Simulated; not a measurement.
# Charge state 0 of H_i (bond centre, by Br) in CsSn2Br5 (I4/mcm)

One charge state (0) of a hydrogen interstitial in CsSn2Br5 (I4/mcm), run in a cell of 64 host atoms with 1 H put in.

Calculated with an electronic-structure code; plane-wave PAW DFT, PBEsol; relaxation and single points of a defect supercell.

## 1. Starting point

The cell holds 65 atoms: 8 Cs, 16 Sn, 40 Br and 1 H. Cell: a = 11.692 Å, b = 11.692 Å, c = 15.521 Å, α = 90.0°, β = 90.0°, γ = 90.0°. It derives from CsSn2Br5 (space group I4/mcm). Nearest the centre at fractional (0.533, 0.628, 0.500): H65 at 0.00 Å, Sn24 at 1.52 Å, Br52 at 1.55 Å, Br34 at 2.83 Å, Br58 at 2.83 Å, Br44 at 3.22 Å, Br48 at 3.22 Å, Sn18 at 3.36 Å.

The host's dielectric constants go in as inputs: (5.69, 5.69, 3.88) for the electrons alone, (294.79, 294.79, 7.87) with the ions, computed on the host (DFPT, PBEsol).

The cell's shortest repeat is 11.7 Å.

The total moment is held at 1 μB.

## 2. Relaxation, PBEsol

Random displacements of about 0.05 Å break the site symmetry at the start, so that the relaxation can reach a distorted minimum if there is one. Forces are taken at the zone centre alone. The electron count is odd, so at least one spin is unpaired; this run locks the moment at 1 μB.

Contents of q0_M1.relax_smeared/input.yaml:

```yaml
crystal:
  lattice:
    - [8.26729954, 8.26729954, 0.0]
    - [-8.26729954, 8.26729954, 0.0]
    - [0.0, 0.0, 15.52092877]
  atoms:
    - { symbol: Cs, position: [0.0, 0.0, 0.25] }
    - { symbol: Cs, position: [0.0, 0.5, 0.75] }
    - { symbol: Cs, position: [0.5, 0.0, 0.75] }
    - { symbol: Cs, position: [0.5, 0.5, 0.25] }
    - { symbol: Cs, position: [0.0, 0.0, 0.75] }
    - { symbol: Cs, position: [0.0, 0.5, 0.25] }
    - { symbol: Cs, position: [0.5, 0.0, 0.25] }
    - { symbol: Cs, position: [0.5, 0.5, 0.75] }
    - { symbol: Sn, position: [0.42142418, 0.25, 0.5] }
    - { symbol: Sn, position: [0.42142418, 0.75, 0.0] }
    - { symbol: Sn, position: [0.92142418, 0.25, 0.0] }
    - { symbol: Sn, position: [0.92142418, 0.75, 0.5] }
    - { symbol: Sn, position: [0.25, 0.42142418, 0.0] }
    - { symbol: Sn, position: [0.25, 0.92142418, 0.5] }
    - { symbol: Sn, position: [0.75, 0.42142418, 0.5] }
    - { symbol: Sn, position: [0.75, 0.92142418, 0.0] }
    - { symbol: Sn, position: [0.25, 0.07857582, 0.0] }
    - { symbol: Sn, position: [0.25, 0.57857582, 0.5] }
    - { symbol: Sn, position: [0.75, 0.07857582, 0.5] }
    - { symbol: Sn, position: [0.75, 0.57857582, 0.0] }
    - { symbol: Sn, position: [0.07857582, 0.25, 0.5] }
    - { symbol: Sn, position: [0.07857582, 0.75, 0.0] }
    - { symbol: Sn, position: [0.57857582, 0.25, 0.0] }
    - { symbol: Sn, position: [0.57857582, 0.75, 0.5] }
    - { symbol: Br, position: [0.09323816, 0.25, 0.12542219] }
    - { symbol: Br, position: [0.09323816, 0.75, 0.62542219] }
    - { symbol: Br, position: [0.59323816, 0.25, 0.62542219] }
    - { symbol: Br, position: [0.59323816, 0.75, 0.12542219] }
    - { symbol: Br, position: [0.09323816, 0.25, 0.87457781] }
    - { symbol: Br, position: [0.09323816, 0.75, 0.37457781] }
    - { symbol: Br, position: [0.59323816, 0.25, 0.37457781] }
    - { symbol: Br, position: [0.59323816, 0.75, 0.87457781] }
    - { symbol: Br, position: [0.40676184, 0.25, 0.87457781] }
    - { symbol: Br, position: [0.40676184, 0.75, 0.37457781] }
    - { symbol: Br, position: [0.90676184, 0.25, 0.37457781] }
    - { symbol: Br, position: [0.90676184, 0.75, 0.87457781] }
    - { symbol: Br, position: [0.25, 0.40676184, 0.37457781] }
    - { symbol: Br, position: [0.25, 0.90676184, 0.87457781] }
    - { symbol: Br, position: [0.75, 0.40676184, 0.87457781] }
    - { symbol: Br, position: [0.75, 0.90676184, 0.37457781] }
    - { symbol: Br, position: [0.25, 0.09323816, 0.37457781] }
    - { symbol: Br, position: [0.25, 0.59323816, 0.87457781] }
    - { symbol: Br, position: [0.75, 0.09323816, 0.87457781] }
    - { symbol: Br, position: [0.75, 0.59323816, 0.37457781] }
    - { symbol: Br, position: [0.25, 0.09323816, 0.62542219] }
    - { symbol: Br, position: [0.25, 0.59323816, 0.12542219] }
    - { symbol: Br, position: [0.75, 0.09323816, 0.12542219] }
    - { symbol: Br, position: [0.75, 0.59323816, 0.62542219] }
    - { symbol: Br, position: [0.0, 0.0, 0.5] }
    - { symbol: Br, position: [0.0, 0.5, 0.0] }
    - { symbol: Br, position: [0.5, 0.0, 0.0] }
    - { symbol: Br, position: [0.5, 0.5, 0.5] }
    - { symbol: Br, position: [0.0, 0.0, 0.0] }
    - { symbol: Br, position: [0.0, 0.5, 0.5] }
    - { symbol: Br, position: [0.5, 0.0, 0.5] }
    - { symbol: Br, position: [0.5, 0.5, 0.0] }
    - { symbol: Br, position: [0.40676184, 0.25, 0.12542219] }
    - { symbol: Br, position: [0.40676184, 0.75, 0.62542219] }
    - { symbol: Br, position: [0.90676184, 0.25, 0.62542219] }
    - { symbol: Br, position: [0.90676184, 0.75, 0.12542219] }
    - { symbol: Br, position: [0.25, 0.40676184, 0.62542219] }
    - { symbol: Br, position: [0.25, 0.90676184, 0.12542219] }
    - { symbol: Br, position: [0.75, 0.40676184, 0.12542219] }
    - { symbol: Br, position: [0.75, 0.90676184, 0.62542219] }
    - { symbol: H, position: [0.533239, 0.628036, 0.5] }
  host:
    repeats: [1, 1, 1]
    atoms:
      - { symbol: Cs, position: [0.0, 0.0, 0.25] }
      - { symbol: Cs, position: [0.0, 0.5, 0.75] }
      # ... 62 more atoms of the perfect host
basis:
  ecutwfc: 420
  xc_grid: 2
hamiltonian:
  xc: pbesol
kpoints:
  mp_grid: { grid: [1, 1, 1] }
magnetization:
  spin_polarized: true
  initial_magnetization: 1
  spin_locking: { lock_magnetization: hard }
scf:
  occupations: { method: fermi_dirac, width: 0.01 }
  max_iter: 80
output:
  forces: true
  charged_corrections:
    epsilon: [5.69, 5.69, 3.88]
    static_epsilon: [294.79, 294.79, 7.87]
    defect_position: [0.533239, 0.628036, 0.5]
relax:
  f_tol: 0.01
  max_steps: 80
  random_displacement: { amplitude: 0.05, seed: 2368 }
checkpoint:
  write: "../q0_M1.relax_smeared.run"
  compress: false
  write_wavefunctions: true
  write_every: 100000
```

On the command line:

```sh
$ dft run input.yaml --threads 8 --pin off --max-ram 14131MiB --backend cpu --events-out ev --progress --plain --runs-dir out
```

Numbers of over 12 decimals in the logs are rounded to 6 here.

The program printed:

```text
[... repeated set-up lines and file paths are left out, and long positions are rounded to six places ...]
Engine: dft, aarch64-unknown-linux-gnu
Pseudopotentials: kind: paw
Pseudopotential: Cs, paw, valence charge 9, recommended cutoff 420 eV (normal), Cs.paw
Pseudopotential: Sn, paw, valence charge 14, recommended cutoff 420 eV (normal), Sn.paw
Pseudopotential: Br, paw, valence charge 7, recommended cutoff 420 eV (normal), Br.paw
Pseudopotential: H, paw, valence charge 1, recommended cutoff 420 eV (normal), H.paw
Functional definition: PBEsol
  exchange = pbesol_x
  correlation = pbesol_c
Crystal: 65 atoms, lattice volume = 2121.656 Å³
Basis set: ecut = 420 eV, 41451 PW (Γ), exchange–correlation on 160×160×216 points (8 copies of the dense FFT grid, shifted against one another)
Bands: 354, of which v1, the nominal top of the filled ones, is band 289 counted from 1 (288 counted from 0)
Symmetry: 1 space group operations
k-points: 1
Non-local potential: Cs, projectors of the file, l = 0: 3, l = 1: 2, l = 2: 2, l = 3: 2
Non-local potential: Sn, projectors of the file, l = 0: 2, l = 1: 2, l = 2: 2, l = 3: 2
Non-local potential: Br, projectors of the file, l = 0: 2, l = 1: 2, l = 2: 2
Non-local potential: H, projectors of the file, l = 0: 2, l = 1: 1
PAW form: soft (Blöchl's): semilocal exchange-correlation on the pseudo side does not see the compensation charge
PAW frozen core: Cs, regenerated for the run's functional, and the local potential with it (the file was generated under x = pbe(κ = 0.804, μ = 0.219515), c = pbe(β = 0.066725))
PAW frozen core: Sn, regenerated for the run's functional, and the local potential with it (the file was generated under x = pbe(κ = 0.804, μ = 0.219515), c = pbe(β = 0.066725))
PAW frozen core: Br, regenerated for the run's functional, and the local potential with it (the file was generated under x = pbe(κ = 0.804, μ = 0.219515), c = pbe(β = 0.066725))
PAW one-centre angular grid: Cs, 194 points (default); XC on 64 Gauss nodes
PAW one-centre angular grid: Sn, 590 points (default); XC on 64 Gauss nodes
PAW one-centre angular grid: Br, 110 points (default); XC on 64 Gauss nodes
PAW one-centre angular grid: H, 110 points (default); XC on 64 Gauss nodes
Initial density: superposition of atomic densities (chi_scale 0.1, normalization cell, long waves kept (reshape's long-wave potential 0.03 eV rms))
Starting moments: Σ|m| = 1 μB on 65 of 65 sites
Initial wavefunctions: pseudopotential atomic-orbital guess
Functional: x = pbesol(κ = 0.804, μ = 0.123457), c = pbesol(β = 0.046)
SCF iter   1: F=—  HF=-249433.181907 eV  |F-HF|=—  |Δ(HF+E_count)|=         —  Δρ=1.23e-2 (↑1.23e-2 ↓1.23e-2)  dr2=2.95e1  dr2_m=5.49e-2  M=1.000 μB ∫|m|=1.034 μB  β_m=0.30  ethr=3.10e-3  ⟨swp⟩=7.0  Hψ=3266  notcnv=0  defer=50
preconditioner: auto → Resta (q_TF=auto, 2.196 Å⁻¹)  ε∞=3.9  [insulator: Δε(μ)=1.111 eV  Ē_g=9.526 eV  σ=0.010 eV  W_gap=1.00  n_scr=370 (ndim 8)  ℏωp=16.1 eV  f_vac=0.025  D(μ)=0.00/eV (n_scr^D=0)  ε∞_Penn≈3.9]
spin=Collinear: Resta preconditioning applied to the charge; magnetization (m = ρ↑ − ρ↓) channel mixes plain (no charge-response kernel on spin).
SCF iter   2: F=—  HF=-249426.745829 eV  |F-HF|=—  |Δ(HF+E_count)|=    6.44e0  Δρ=8.24e-3 (↑8.24e-3 ↓8.15e-3)  dr2=1.50e1  dr2_m=3.10e-2  M=1.000 μB ∫|m|=1.035 μB  β_m=0.62  ethr=3.10e-3  ⟨swp⟩=2.0  Hψ=831  notcnv=0  defer=116
SCF iter   3: F=—  HF=-249420.499441 eV  |F-HF|=—  |Δ(HF+E_count)|=    6.25e0  Δρ=1.88e-3 (↑1.86e-3 ↓1.88e-3)  dr2=6.87e-1  dr2_m=7.81e-4  M=1.000 μB ∫|m|=1.085 μB  β_m=0.80  ethr=2.60e-3  ⟨swp⟩=2.5  Hψ=1119  notcnv=0  defer=116
SCF iter   4: F=—  HF=-249420.264209 eV  |F-HF|=—  |Δ(HF+E_count)|=   2.35e-1  Δρ=5.43e-4 (↑5.21e-4 ↓5.43e-4)  dr2=6.55e-2  dr2_m=7.03e-5  M=1.000 μB ∫|m|=1.087 μB  β_m=0.87  ethr=1.19e-4  ⟨swp⟩=4.0  Hψ=1429  notcnv=0  defer=114
SCF iter   5: F=—  HF=-249420.262716 eV  |F-HF|=—  |Δ(HF+E_count)|=   1.49e-3  Δρ=2.13e-4 (↑2.02e-4 ↓2.13e-4)  dr2=8.94e-3  dr2_m=1.57e-5  M=1.000 μB ∫|m|=1.089 μB  β_m=0.88  ethr=1.13e-5  ⟨swp⟩=3.5  Hψ=1205  notcnv=0  defer=114
SCF iter   6: F=—  HF=-249420.265027 eV  |F-HF|=—  |Δ(HF+E_count)|=   2.31e-3  Δρ=7.93e-5 (↑7.74e-5 ↓7.93e-5)  dr2=1.70e-3  dr2_m=1.55e-6  M=1.000 μB ∫|m|=1.088 μB  β_m=0.89  ethr=1.55e-6  ⟨swp⟩=3.0  Hψ=1190  notcnv=0  defer=114
SCF iter   7: F=—  HF=-249420.266513 eV  |F-HF|=—  |Δ(HF+E_count)|=   1.49e-3  Δρ=3.12e-5 (↑3.12e-5 ↓3.12e-5)  dr2=3.43e-4  dr2_m=4.77e-8  M=1.000 μB ∫|m|=1.087 μB  β_m=0.88  ethr=2.94e-7  ⟨swp⟩=2.0  Hψ=1285  notcnv=0  defer=114
SCF iter   8: F=—  HF=-249420.266640 eV  |F-HF|=—  |Δ(HF+E_count)|=   1.28e-4  Δρ=1.51e-5 (↑1.45e-5 ↓1.51e-5)  dr2=6.30e-5  dr2_m=4.47e-8  M=1.000 μB ∫|m|=1.087 μB  β_m=0.87  ethr=5.94e-8  ⟨swp⟩=2.0  Hψ=1171  notcnv=0  defer=114
SCF iter   9: F=—  HF=-249420.266669 eV  |F-HF|=—  |Δ(HF+E_count)|=   2.91e-5  Δρ=4.92e-6 (↑4.92e-6 ↓4.92e-6)  dr2=3.97e-6  dr2_m=2.83e-9  M=1.000 μB ∫|m|=1.087 μB  β_m=0.89  ethr=1.09e-8  ⟨swp⟩=2.0  Hψ=1171  notcnv=0  defer=114
SCF iter  10: F=-249420.266674 eV  HF=-249420.266674 eV  |F-HF|=1.63e-7  |Δ(HF+E_count)|=   4.40e-6  Δρ=1.37e-6 (↑1.37e-6 ↓1.35e-6)  dr2=3.28e-7  dr2_m=2.57e-10  M=1.000 μB ∫|m|=1.087 μB  ethr=4.33e-10  ⟨swp⟩=4.0  Hψ=2191  notcnv=0
SCF 1 converged in 10 iterations: F = -249420.266674 eV  dr2 = 3.28e-7
  greatest PAW one-centre occupation: 0.993 electrons in one spin orbital (limit 2), on the Sn atom at site 12 (counted from 0), in its partial waves of l = 2
relax step   1: F+E_penalty+E_count = -249420.26667386 eV  Δ(F+E_penalty+E_count) = +0.000e0 eV  max|allowed force component| = 7.671e0 eV/Å  Δτ_max = 0.0000 Å  (10 SCF iters, dr2 threshold 2.50e-6 eV, accepted)
[... the SCF cycles and remarks between the steps are left out from here to the last step ...]
relax step   2: F+E_penalty+E_count = -249421.84490633 eV  Δ(F+E_penalty+E_count) = -1.578e0 eV  max|allowed force component| = 1.652e0 eV/Å  Δτ_max = 0.1930 Å  (5 SCF iters, dr2 threshold 1.00e-4 eV, accepted)
relax step   3: F+E_penalty+E_count = -249422.15324887 eV  Δ(F+E_penalty+E_count) = -3.083e-1 eV  max|allowed force component| = 4.106e-1 eV/Å  Δτ_max = 0.1438 Å  (5 SCF iters, dr2 threshold 1.00e-4 eV, accepted)
relax step   4: F+E_penalty+E_count = -249422.20224511 eV  Δ(F+E_penalty+E_count) = -4.900e-2 eV  max|allowed force component| = 2.359e-1 eV/Å  Δτ_max = 0.2000 Å  (6 SCF iters, dr2 threshold 1.05e-5 eV, accepted)
[...]
relax step  17: F+E_penalty+E_count = -249422.36476460 eV  Δ(F+E_penalty+E_count) = -7.677e-3 eV  max|allowed force component| = 1.382e-1 eV/Å  Δτ_max = 0.1964 Å  (7 SCF iters, dr2 threshold 1.94e-6 eV, accepted)
relax step  18: F+E_penalty+E_count = -249422.32636538 eV  Δ(F+E_penalty+E_count) = +3.840e-2 eV  max|allowed force component| = 2.264e-1 eV/Å  Δτ_max = 0.1905 Å  (5 SCF iters, dr2 threshold 1.82e-5 eV, rejected (line search))
relax step  19: F+E_penalty+E_count = -249422.38183374 eV  Δ(F+E_penalty+E_count) = -1.707e-2 eV  max|allowed force component| = 1.008e-1 eV/Å  Δτ_max = 0.0755 Å  (8 SCF iters, accepted)
relax step  20: F+E_penalty+E_count = -249422.39250535 eV  Δ(F+E_penalty+E_count) = -1.067e-2 eV  max|allowed force component| = 9.121e-2 eV/Å  Δτ_max = 0.0967 Å  (5 SCF iters, dr2 threshold 5.41e-6 eV, accepted)
relax step  21: F+E_penalty+E_count = -249422.40851449 eV  Δ(F+E_penalty+E_count) = -1.601e-2 eV  max|allowed force component| = 8.135e-2 eV/Å  Δτ_max = 0.1450 Å  (5 SCF iters, dr2 threshold 4.43e-6 eV, accepted)
relax step  22: F+E_penalty+E_count = -249422.42594481 eV  Δ(F+E_penalty+E_count) = -1.743e-2 eV  max|allowed force component| = 1.016e-1 eV/Å  Δτ_max = 0.1925 Å  (6 SCF iters, dr2 threshold 5.27e-6 eV, accepted)
relax step  23: F+E_penalty+E_count = -249422.43729515 eV  Δ(F+E_penalty+E_count) = -1.135e-2 eV  max|allowed force component| = 1.111e-1 eV/Å  Δτ_max = 0.1991 Å  (6 SCF iters, dr2 threshold 8.21e-6 eV, accepted)
relax step  24: F+E_penalty+E_count = -249422.44002414 eV  Δ(F+E_penalty+E_count) = -2.729e-3 eV  max|allowed force component| = 9.257e-2 eV/Å  Δτ_max = 0.0573 Å  (5 SCF iters, dr2 threshold 1.24e-5 eV, accepted)
relax step  25: F+E_penalty+E_count = -249422.44030839 eV  Δ(F+E_penalty+E_count) = -2.843e-4 eV  max|allowed force component| = 5.060e-2 eV/Å  Δτ_max = 0.0440 Å  (5 SCF iters, dr2 threshold 5.95e-6 eV, accepted)
relax step  26: F+E_penalty+E_count = -249422.44141168 eV  Δ(F+E_penalty+E_count) = -1.103e-3 eV  max|allowed force component| = 5.950e-2 eV/Å  Δτ_max = 0.0306 Å  (5 SCF iters, dr2 threshold 7.65e-7 eV, accepted)
relax step  27: F+E_penalty+E_count = -249422.44166058 eV  Δ(F+E_penalty+E_count) = -2.489e-4 eV  max|allowed force component| = 2.151e-2 eV/Å  Δτ_max = 0.0138 Å  (5 SCF iters, dr2 threshold 1.06e-6 eV, accepted)
SCF iter   1: F=—  HF=-249422.441317 eV  |F-HF|=—  |Δ(HF+E_count)|=         —  Δρ=5.31e-5 (↑5.15e-5 ↓5.31e-5)  dr2=2.52e-4  dr2_m=2.12e-6  M=1.000 μB ∫|m|=1.098 μB  β_m=0.30  ethr=4.55e-7  ⟨swp⟩=5.0  Hψ=1956  notcnv=0  defer=116
SCF iter   2: F=—  HF=-249422.441288 eV  |F-HF|=—  |Δ(HF+E_count)|=   2.84e-5  Δρ=3.62e-5 (↑3.53e-5 ↓3.62e-5)  dr2=1.11e-4  dr2_m=1.11e-6  M=1.000 μB ∫|m|=1.098 μB  β_m=0.59  ethr=4.36e-8  ⟨swp⟩=2.0  Hψ=818  notcnv=0  defer=116
SCF iter   3: F=—  HF=-249422.441249 eV  |F-HF|=—  |Δ(HF+E_count)|=   3.98e-5  Δρ=6.51e-6 (↑6.46e-6 ↓6.51e-6)  dr2=3.98e-6  dr2_m=4.00e-8  M=1.000 μB ∫|m|=1.098 μB  β_m=0.76  ethr=1.92e-8  ⟨swp⟩=2.5  Hψ=1100  notcnv=0  defer=116
SCF iter   4: F=—  HF=-249422.441962 eV  |F-HF|=—  |Δ(HF+E_count)|=   7.14e-4  Δρ=1.29e-6 (↑1.28e-6 ↓1.29e-6)  dr2=3.35e-7  dr2_m=9.19e-10  M=1.000 μB ∫|m|=1.098 μB  β_m=0.78  ethr=6.90e-10  ⟨swp⟩=2.0  Hψ=991  notcnv=0  defer=116
SCF iter   5: F=-249422.441962 eV  HF=-249422.441962 eV  |F-HF|=4.69e-9  |Δ(HF+E_count)|=   1.23e-8  Δρ=5.30e-7 (↑5.30e-7 ↓5.26e-7)  dr2=4.03e-8  dr2_m=1.64e-10  M=1.000 μB ∫|m|=1.098 μB  ethr=1.73e-11  ⟨swp⟩=4.0  Hψ=2181  notcnv=0
SCF 28 converged in 5 iterations: F = -249422.441962 eV  dr2 = 4.03e-8
relax step  28: F+E_penalty+E_count = -249422.44196217 eV  Δ(F+E_penalty+E_count) = -3.016e-4 eV  max|allowed force component| = 2.914e-3 eV/Å  Δτ_max = 0.0049 Å  (5 SCF iters, accepted)
NSCF: frozen V_eff on 1 k-points
the band table was solved once a step of the walk had ended and its energy, with any forces and stress, was formed, with the checks that follow a solve (2993 applications of the Hamiltonian). They found nothing against the state; [...]
SCF converged after 5 iterations
Magnetization: 1.0000 μB (289.0000 up, 288.0000 down)
Absolute magnetization: 1.0744 μB (∫|ρ↑−ρ↓|, with the PAW one-centre terms)
Spin contamination: 0.0017 ħ² per cell (⟨S²⟩ above its minimum at these occupations)
Per-site moments (μB) at R_I (Å): [(0.00115146, 1.475769), (0.000850034, 1.452584), (0.000107631, 1.491410), [... 62 left out ...]
Free energy (F): -249422.441962 eV
Harris-Foulkes:  -249422.441962 eV  (|F-HF|=4.69e-9)
Internal energy: -249422.441962 eV  (E = F + TS)
E sigma→0 (E₀):  -249422.441962 eV
Fermi energy:    5.330719 (↑ 5.825363, ↓ 4.703226) eV
--- Per-component energies (eV) ---
  E_band       = -3343.799783
  E_kinetic    = 9458.946368
  E_local      = -35451.620006  (includes V_loc(G=0)·N_el)
  E_nonlocal   = 2575.486255
  E_hartree    = 16506.605671
  E_xc         = -17939.978160
  E_vxc        = -6743.589404  (∫ρ·V_xc dr)
  E_paw        = -192952.339226  (= ΣΔE_a)
  E_vpaw       = -6196.233220  (= ΣTr[D̂ρ^β])
  E_aug_tail   = -0.001077  (compensation charges beyond the density's cutoff)
  E_ewald      = -31628.943317
  E_core_change = 9.401530  (= ΣΔE_core)
  E_smearing   = -0.000000  (= −TS)
  E_closure    = -0.000000  (closes the sum)
  Σ components = -249422.441962   (vs F -249422.441962, Δ=0.00e0)
--- Forces (eV/Å), atoms counted from 1 ---
  atom   1  Cs    -0.00186694    -0.00145672     0.00095346
  atom   2  Cs    -0.00108181    -0.00031037    -0.00028516
  [... 5 atoms left out ...]
  atom   8  Cs    -0.00024529    -0.00088073    -0.00030095
  [... 6 atoms left out ...]
  atom  15  Sn    -0.00121316     0.00178513     0.00015575
  [... 2 atoms left out ...]
  atom  18  Sn    -0.00138823     0.00140919    -0.00006493
  [... 5 atoms left out ...]
  atom  24  Sn    -0.00229508    -0.00195585    -0.00046946
  [... 9 atoms left out ...]
  atom  34  Br     0.00091826     0.00012784    -0.00044976
  [... 9 atoms left out ...]
  atom  44  Br    -0.00026021    -0.00095544    -0.00013138
  [... 3 atoms left out ...]
  atom  48  Br    -0.00013847    -0.00061015    -0.00030160
  [... 3 atoms left out ...]
  atom  52  Br     0.00034696     0.00291353    -0.00010049
  [... 5 atoms left out ...]
  atom  58  Br     0.00050749     0.00016624     0.00010554
  [... 6 atoms left out ...]
  atom  65  H      0.00234421    -0.00101979     0.00027580
  max |Σ_I F_I| component: 7.17e-5 eV/Å
--- Band table (eV) ---
  k-point 0 ↑: bands = ["-16.6098", "-16.6023", "-16.5964", "-16.5889", [... 346 left out ...] "10.5187", "10.5720", "10.5899", "10.6237"]
  k-point 0 ↓: bands = ["-16.6083", "-16.6010", "-16.5948", "-16.5882", [... 346 left out ...] "10.5277", "10.5756", "10.5975", "10.6268"]
--- Relaxed structure (28 steps of the walk, 27 accepted, 0 SCFs on fresh bases) ---
  F+E_penalty+E_count = -249422.44196217 eV   max|allowed force component| = 2.914e-3 eV/Å
  atoms:
    - { symbol: Cs, position: [-0.008378, -0.008512, 0.249189] }
    - { symbol: Cs, position: [0.007489, 0.492326, 0.752117] }
    [... 5 atoms left out ...]
    - { symbol: Cs, position: [0.503943, 0.504849, 0.748569] }
    [... 6 atoms left out ...]
    - { symbol: Sn, position: [0.733881, 0.409845, 0.500012] }
    [... 2 atoms left out ...]
    - { symbol: Sn, position: [0.233855, 0.584756, 0.500017] }
    [... 5 atoms left out ...]
    - { symbol: Sn, position: [0.576431, 0.804292, 0.500062] }
    [... 9 atoms left out ...]
    - { symbol: Br, position: [0.411436, 0.758843, 0.377072] }
    [... 9 atoms left out ...]
    - { symbol: Br, position: [0.766816, 0.575484, 0.369134] }
    [... 3 atoms left out ...]
    - { symbol: Br, position: [0.766851, 0.575474, 0.630900] }
    [... 3 atoms left out ...]
    - { symbol: Br, position: [0.509511, 0.499110, 0.500039] }
    [... 5 atoms left out ...]
    - { symbol: Br, position: [0.411447, 0.758828, 0.623012] }
    [... 6 atoms left out ...]
    - { symbol: H, position: [0.647369, 0.670269, 0.499989] }
```

Run time: 7.4 min. Hardware: 8 threads of Arm Neoverse V2, shared host; peak memory 4.2 GiB.

Relaxation path (22 of 28):

| step | energy less that of the first step (eV) | largest force component (eV/Å) |
| --- | --- | --- |
| 1 | 0.0000 | 7.6707 |
| 2 | -1.5782 | 1.6517 |
| 4 | -1.9356 | 0.2359 |
| 5 | -1.9836 | 0.2132 |
| 6 | -2.0072 | 0.0617 |
| 7 | -2.0226 | 0.1548 |
| 9 | -2.0774 | 0.0480 |
| 10 | -2.0803 | 0.0605 |
| 11 | -2.0823 | 0.0391 |
| 13 | -2.0848 | 0.0313 |
| 14 | -2.0863 | 0.0463 |
| 15 | -2.0873 | 0.0463 |
| 16 | -2.0904 | 0.0452 |
| 18 | -2.0597 | 0.2264 |
| 19 | -2.1152 | 0.1008 |
| 20 | -2.1258 | 0.0912 |
| 22 | -2.1593 | 0.1016 |
| 23 | -2.1706 | 0.1111 |
| 24 | -2.1733 | 0.0926 |
| 25 | -2.1736 | 0.0506 |
| 27 | -2.1750 | 0.0215 |
| 28 | -2.1753 | 0.0029 |

Relaxation step 18 was tried and not accepted.

The atoms that moved most (Å, from the sites as typed, ahead of the random displacement):

```csv
atom,dx,dy,dz,length
H65,0.593,1.292,0.000,1.422
Sn24,-0.468,0.431,0.001,0.636
Sn12,0.184,-0.398,0.000,0.438
Br55,-0.415,0.013,0.000,0.415
Sn21,0.284,-0.155,0.001,0.324
Br48,0.285,-0.008,0.085,0.298
Br44,0.285,-0.008,-0.085,0.297
Sn9,-0.235,0.173,0.000,0.291
```

The largest force component ends at 0.0029 eV/Å, within the tolerance of 0.01 eV/Å. The energy fell by 2.18 eV, counted from the randomly displaced start.

Neighbours of H65 at the end:

```csv
atom,distance (Å)
Sn24,1.773
Br52,2.570
Br44,2.702
Br48,2.703
Sn12,3.098
Sn15,3.208
Br34,3.510
Br58,3.511
Br40,3.539
Br64,3.540
```

[end of part 1 of 2]

[Logs are printed without paths, hosts, clocks, repeated set-up lines and the standing remarks that a program may print on its own settings, such as how far it seeks lower states.]

[Hosts, paths, dates, database ids (printed as entryN), source tags and the programs' standing remarks are cut or masked in the printed files.]

[A defect's name tells the site on which it was built; relaxed atoms can leave that site.]

[For some hosts the program warned that the k-mesh of the response run may be too coarse for force constants and the static dielectric constant; such warnings are not shown here.]
